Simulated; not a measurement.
**Where Ga_Mg puts its levels in the gap of MgS (F-43m)**

Wanted: the transition levels of a substitutional impurity in MgS (F-43m), from a cell of 54 host atoms with 1 Mg taken out and 1 Ga put in.

Program: an electronic-structure code. Level of theory: place-levels on r2SCAN runs: charge-transition levels and formation energies with image-charge correction and potential alignment at the atomic sites; PAW set soft_1. Results are calculated unless marked as measured.

Report form: the programs' logs are mostly left out.

### Step 1. Set-up

The cell holds 54 atoms: 26 Mg, 27 S and 1 Ga. Its edges and angles: a = 12.014 Å, b = 12.014 Å, c = 12.014 Å, α = 60.0°, β = 60.0°, γ = 60.0°. It derives from MgS (space group F-43m). Nearest the centre at fractional (0.333, 0.667, 0.667): Ga35 at 0.00 Å, S34 at 2.45 Å, S30 at 2.45 Å, S18 at 2.45 Å, S36 at 2.45 Å, Mg29 at 4.00 Å, Mg13 at 4.00 Å, Mg25 at 4.00 Å.

Coordinates:

```xyz
54
Lattice="0.0000 8.4952 8.4952 8.4952 0.0000 8.4952 8.4952 8.4952 0.0000" Properties=species:S:1:pos:R:3 pbc="T T T"
Mg    0.0000    0.0000    0.0000
S     1.4159    1.4159    1.4159
Mg    2.8317    2.8317    0.0000
S     4.2476    4.2476    1.4159
Mg    5.6634    5.6634    0.0000
S     7.0793    7.0793    1.4159
Mg    2.8317    0.0000    2.8317
S     4.2476    1.4159    4.2476
Mg    5.6634    2.8317    2.8317
S     7.0793    4.2476    4.2476
Mg    8.4952    5.6634    2.8317
S     9.9110    7.0793    4.2476
Mg    5.6634    0.0000    5.6634
S     7.0793    1.4159    7.0793
Mg    8.4952    2.8317    5.6634
S     9.9110    4.2476    7.0793
Mg   11.3269    5.6634    5.6634
S    12.7427    7.0793    7.0793
Mg    0.0000    2.8317    2.8317
S     1.4159    4.2476    4.2476
Mg    2.8317    5.6634    2.8317
S     4.2476    7.0793    4.2476
Mg    5.6634    8.4952    2.8317
S     7.0793    9.9110    4.2476
Mg    2.8317    2.8317    5.6634
S     4.2476    4.2476    7.0793
Mg    5.6634    5.6634    5.6634
S     7.0793    7.0793    7.0793
Mg    8.4952    8.4952    5.6634
S     9.9110    9.9110    7.0793
Mg    5.6634    2.8317    8.4952
S     7.0793    4.2476    9.9110
Mg    8.4952    5.6634    8.4952
S     9.9110    7.0793    9.9110
Ga   11.3269    8.4952    8.4952
S    12.7427    9.9110    9.9110
Mg    0.0000    5.6634    5.6634
S     1.4159    7.0793    7.0793
Mg    2.8317    8.4952    5.6634
S     4.2476    9.9110    7.0793
Mg    5.6634   11.3269    5.6634
S     7.0793   12.7427    7.0793
Mg    2.8317    5.6634    8.4952
S     4.2476    7.0793    9.9110
Mg    5.6634    8.4952    8.4952
S     7.0793    9.9110    9.9110
Mg    8.4952   11.3269    8.4952
S     9.9110   12.7427    9.9110
Mg    5.6634    5.6634   11.3269
S     7.0793    7.0793   12.7427
Mg    8.4952    8.4952   11.3269
S     9.9110    9.9110   12.7427
Mg   11.3269   11.3269   11.3269
S    12.7427   12.7427   12.7427
```

Known beforehand: the electronic dielectric constant, 4.14, and the static one, 6.73, computed on the host (DFPT, PBEsol, on the r2SCAN cell), and a cell off the functional's own equilibrium shifts the ionic part.

The cell's shortest repeat is 12.0 Å.

### Step 2. The runs of each charge state

Levels follow from differences of total energies between charge states, each relaxed by itself.

Each atom starts 0.05 Å or so off its site in a random direction: a symmetric start keeps its symmetry, and would miss off-centre moves and Jahn–Teller distortions. Forces are taken at one point at (¼, ¼, ¼). The cell holds 1 electron fewer than the neutral one, with a uniform background that keeps it neutral on the whole.

The sampling was tested on the host first: at the k-points planned (1x1x1 shifted 0.25 0.25 0.25) its energy lies 0.020 eV an atom from the dense-mesh value, under the bound of 0.02 eV set for this test; that bounds the host's error, not the defect's.

One of the inputs; charge, spin and start change from state to state.

File qp1.relax/input.yaml:

```yaml
crystal:
  lattice:
    - [0.0, 2.83172021, 2.83172021]
    - [2.83172021, 0.0, 2.83172021]
    - [2.83172021, 2.83172021, 0.0]
  atoms:
    - { symbol: Mg, position: [0.0, 0.0, 0.0] }
    - { symbol: S, position: [0.25, 0.25, 0.25] }
  supercell: [3, 3, 3]
  defects: [{ substitution: { at: 34, symbol: Ga } }]
total_charge: 1
basis:
  ecutwfc: 500
  xc_grid: 2
hamiltonian:
  xc: r2scan
  pseudopotentials: { kind: paw, paw: { folder: soft_1 } }
kpoints:
  mp_grid: { grid: [1, 1, 1], shift: [0.25, 0.25, 0.25] }
scf:
  occupations: { method: fixed }
  max_iter: 100
output:
  forces: true
  charged_corrections: { epsilon: 4.14, static_epsilon: 6.73 }
relax:
  f_tol: 0.02
  max_steps: 80
  random_displacement: { amplitude: 0.05, seed: 6375 }
checkpoint:
  write: "../qp1.relax.run"
  compress: false
  write_wavefunctions: true
  write_every: 100000
```

Launch:

```
dft run input.yaml --threads 4 --pin off --max-ram 15073MiB --backend cpu --events-out ev --progress --plain --runs-dir out
```

Defect states can disperse in a cell of this size, so the energy is taken again at a 2×2×2 shifted mesh, on the relaxed structure.

The run of this state that the levels use, under r2SCAN:

File qp1.point/input.yaml:

```yaml
crystal:
  checkpoint: "../qp1.relax.run"
  host: checkpoint
total_charge: 1
basis:
  ecutwfc: 500
  xc_grid: 2
hamiltonian:
  xc: r2scan
  pseudopotentials: { kind: paw, paw: { folder: soft_1 } }
kpoints:
  mp_grid: { grid: [2, 2, 2], shift: [0.5, 0.5, 0.5] }
scf:
  occupations: { method: fermi_dirac, width: 0.01 }
  max_iter: 100
output:
  forces: true
  eigenvalues: true
  charged_corrections:
    epsilon: 4.14
    static_epsilon: 6.73
    defect_position: [0.333333, 0.666667, 0.666667]
  eigenstates: { localisation: true }
  populations: true
  band_densities: [{ bands: [v1, v1] }, { bands: [c1, c1] }]
  write_density: true
  write_potential: true
  volumetric_format: npy
  elf: true
checkpoint:
  read: "../qp1.relax.run"
  write: "../qp1.point.run"
  compress: false
  write_wavefunctions: false
  write_every: 100000
```

Relaxations under r2SCAN at one point at (¼, ¼, ¼); times on 4 threads of Arm Neoverse V2, shared host:

```
charge  moment (μB)  occupations    outcome  steps  largest displacement against the far atoms (Å)     time
     0            1        fixed  converged      4                                            0.05  4.8 min
    +1            0        fixed  converged      4                                            0.14  2.1 min
```

Single points under r2SCAN at a 2×2×2 shifted mesh; times on 4 threads of Arm Neoverse V2, shared host:

```
charge  moment (μB)  occupations    outcome     time
     0            1  fermi-dirac  converged  7.4 min
    +1            0  fermi-dirac  converged  2.9 min
```

Distances (Å) from Ga35 to the nearest atoms after relaxation with r2SCAN:

```
charge  moment (μB)      1.      2.      3.      4.       5.       6.
     0            1  S 2.48  S 2.48  S 2.48  S 2.49  Mg 3.98  Mg 3.98
    +1            0  S 2.32  S 2.32  S 2.32  S 2.32  Mg 4.02  Mg 4.02
```

### Step 3. Placing the levels, r2SCAN

A charged cell interacts with its images and the background, and its potential has another zero than the host's. place-levels removes the first by a point-charge model, screened by the static dielectric constant since the ions have relaxed around the charge, and the second by comparing potentials at atoms far from the defect.

The host is a run of the defect-free crystal in the same cutoffs, grids and k-points, so that basis and sampling errors cancel in part in the differences. The host is run in a cell of 2 atoms on a matching mesh. Its band edges are searched through the zone by a band path, so the gap is smaller than, or equal to, that on the mesh. Chemical potentials are energies per atom of Mg (hcp) and Ga (alpha-Ga (Cmce)), run with the same functional and cutoff.

File levels.point.yaml:

```yaml
host:
  run: host.point.run
states: [q0_M1.point.run, qp1.point.run]
geometry_from:
  q0_M1.point.run: q0_M1.relax.run
  qp1.point.run: qp1.relax.run
  host.point.run: host.relax.run
chemical_potentials:
  Mg:
    energy: -1926.407918
    dataset: "<sha256 of the dataset>"
  Ga:
    energy: -3790.270342
    dataset: <sha256 of the dataset>
epsilon: 4.14
static_epsilon: 6.73
vertical:
  - { from: qp1.point.run, to: qp1.point_neutral.run }
```

Launch:

```
dft place-levels levels.point.yaml -- --threads 4 --pin off --max-ram 15073MiB
```

Elapsed: 0.18 s, on 4 threads of Arm Neoverse V2, shared host.

Levels between the charges placed, in eV above the valence top:

```
        gap (eV)  (+1/0)
r2SCAN      4.14    3.33
```

Corrections by state:

```
charge  moment (μB)  image terms and alignment (eV)  band filling (eV)  ε used  over the lowest of its charge, as the program ranks them, band filling apart (eV)
    +1          0.0                           0.312                  -    6.73                                                                              0.000
     0          1.0                           0.000                  -       -                                                                              0.000
```

The charged structures listed were also run neutral, and place-levels reads from each pair, by the potential or the spins, how wide the charge is by which they differ; that can be the carrier of either run.

```
charge  rms radius (Å)  spread where it is widest against the cell (Å)  wide from (Å)  reading
    +1             2.5                                            1.42           1.70   narrow
```

The neutral runs of these pairs need not share the spin of the lowest neutral state, and very wide values only mean spread over the cell.

From the program's caveats on the states, each cut to its opening words:

- charge +1: its alignment with the host at atomic sites is doubtful: the mean over the far sites moves by -0.1066 eV from their farther parts to their nearer, more than [...]
- charge 0 (1 μB): flagged: stability check not made

The host's formation energy from the elements is -1.647 eV per atom; it sets how far the chemical potentials can move.

Limit set by the element alone; other compounds of these elements are not counted. Chemical potentials from the elements' reference states: Mg 0.00 eV, S -3.29 eV, Ga 0.00 eV. Formation energy by charge state (Mg-rich; gap 4.14 eV):

```
charge  at valence top (eV)  at conduction bottom (eV)  correction included (eV)
    +1                -0.15                       4.00                      0.31
     0                 3.19                       3.19                      0.00
```

```csv
Fermi level (eV),lowest formation energy (eV)
0.00,-0.15
0.38,0.23
0.75,0.61
1.13,0.98
1.51,1.36
1.88,1.73
2.26,2.11
2.64,2.49
3.01,2.87
3.39,3.19
3.77,3.19
4.14,3.19
```

Limit set by the element alone; other compounds of these elements are not counted. Chemical potentials from the elements' reference states: S 0.00 eV, Mg -3.29 eV, Ga 0.00 eV. Formation energy by charge state (S-rich; gap 4.14 eV):

```
charge  at valence top (eV)  at conduction bottom (eV)  correction included (eV)
    +1                -3.44                       0.70                      0.31
     0                -0.11                      -0.11                      0.00
```

| Fermi level (eV) | lowest formation energy (eV) |
| --- | --- |
| 0.00 | -3.44 |
| 0.38 | -3.07 |
| 0.75 | -2.69 |
| 1.13 | -2.31 |
| 1.51 | -1.94 |
| 1.88 | -1.56 |
| 2.26 | -1.18 |
| 2.64 | -0.80 |
| 3.01 | -0.43 |
| 3.39 | -0.11 |
| 3.77 | -0.11 |
| 4.14 | -0.11 |

### Step 4. Effect of the sampling

The relaxations' own energies give the levels at their sampling, for comparison.

File levels.relax_mesh.yaml:

```yaml
host:
  run: host.relax.run
states: [q0_M1.relax.run, qp1.relax.run]
chemical_potentials:
  Mg:
    energy: -1926.407918
    dataset: "<sha256 of the dataset>"
  Ga:
    energy: -3790.270342
    dataset: <sha256 of the dataset>
```

Launch:

```
dft place-levels levels.relax_mesh.yaml -- --threads 4 --pin off --max-ram 15073MiB
```

It took 0.07 s on 4 threads.

Levels between neighbouring charges, in eV above the valence top:

```
                        gap (eV)  (+1/0)
one point at (¼, ¼, ¼)      4.13    3.19
  a 2×2×2 shifted mesh      4.14    3.33
```

Going from one point at (¼, ¼, ¼) to a 2×2×2 shifted mesh moves the levels that carry no band-filling term by up to 0.15 eV and formation energies against the elements by up to 0.10 eV.

### Step 5. What a wrong or other choice does

The levels are placed again with one choice changed, to see how much they rest on it.

levels.try1.yaml is levels.point.yaml with these lines changed:

```diff
-epsilon: 4.14
-static_epsilon: 6.73
+epsilon: 5.51
+static_epsilon: 8.95
```

Launch:

```
dft place-levels levels.try1.yaml -- --threads 4 --pin off --max-ram 15073MiB
```

It took 0.18 s on 4 threads of Arm Neoverse V2, shared host.

The change: dielectric constants a third too high.

Levels in eV above the valence top; the changed ones are not the defect's:

```
           gap (eV)  (+1/0)
  changed      4.14    3.38
as set up      4.14    3.33
```

The largest shift is 0.05 eV.

### Step 6. What came out

- gap of the host: 4.14 eV (r2SCAN)
- level (plus 1/0): 3.33 eV above the valence top
- lowest of the charges placed, just above the valence top (0.02 eV): +1
- lowest of the charges placed, just below the conduction bottom (0.02 eV): 0
- lowest formation energy at mid-gap of the charges run, Mg-rich: 1.92 eV
- lowest formation energy at mid-gap of the charges run, S-rich: -1.37 eV

Of the charges placed (0 and +1), the lowest changes at 3.33 eV (+1/0) above the valence top, in a gap of 4.14 eV. Charges above +1 and below 0 were not placed, so these runs say nothing of levels that involve them. States placed: +1 at 0 μB; 0 at 1 μB. Other spin states or structures, where not listed, weren't placed. Ga is taken at its element; compounds, which aren't counted here, bound the chemical potentials and would shift these formation energies. The lowest formation energy (S-rich) is negative across the gap, so the defect would form by itself: these chemical potentials lie beyond what competing compounds allow, or the host is unstable against it. Going from one point at (¼, ¼, ¼) to a 2×2×2 shifted mesh moves the levels that carry no band-filling term by up to 0.15 eV and formation energies against the elements by up to 0.10 eV. The program doubts the alignment of potentials for at least one state, a sign that the cell is small. Limits: r2SCAN makes the gap too small and tends to spread out bound carriers; force components of up to 0.10 eV/Å remain in a run at the final settings.

[Logs are printed without paths, hosts, clocks, repeated set-up lines and the standing remarks that a program may print on its own settings, such as how far it seeks lower states.]

[Hosts, paths, dates, database ids (printed as entryN), source tags and the programs' standing remarks are cut or masked in the printed files.]

[Where a table of states has a column of steps, it counts the stored structures, which are thinned; the runs took as many ionic steps or more.]

[A defect's name tells the site on which it was built; relaxed atoms can leave that site.]

[For some hosts the program warned that the k-mesh of the response run may be too coarse for force constants and the static dielectric constant; such warnings are not shown here.]
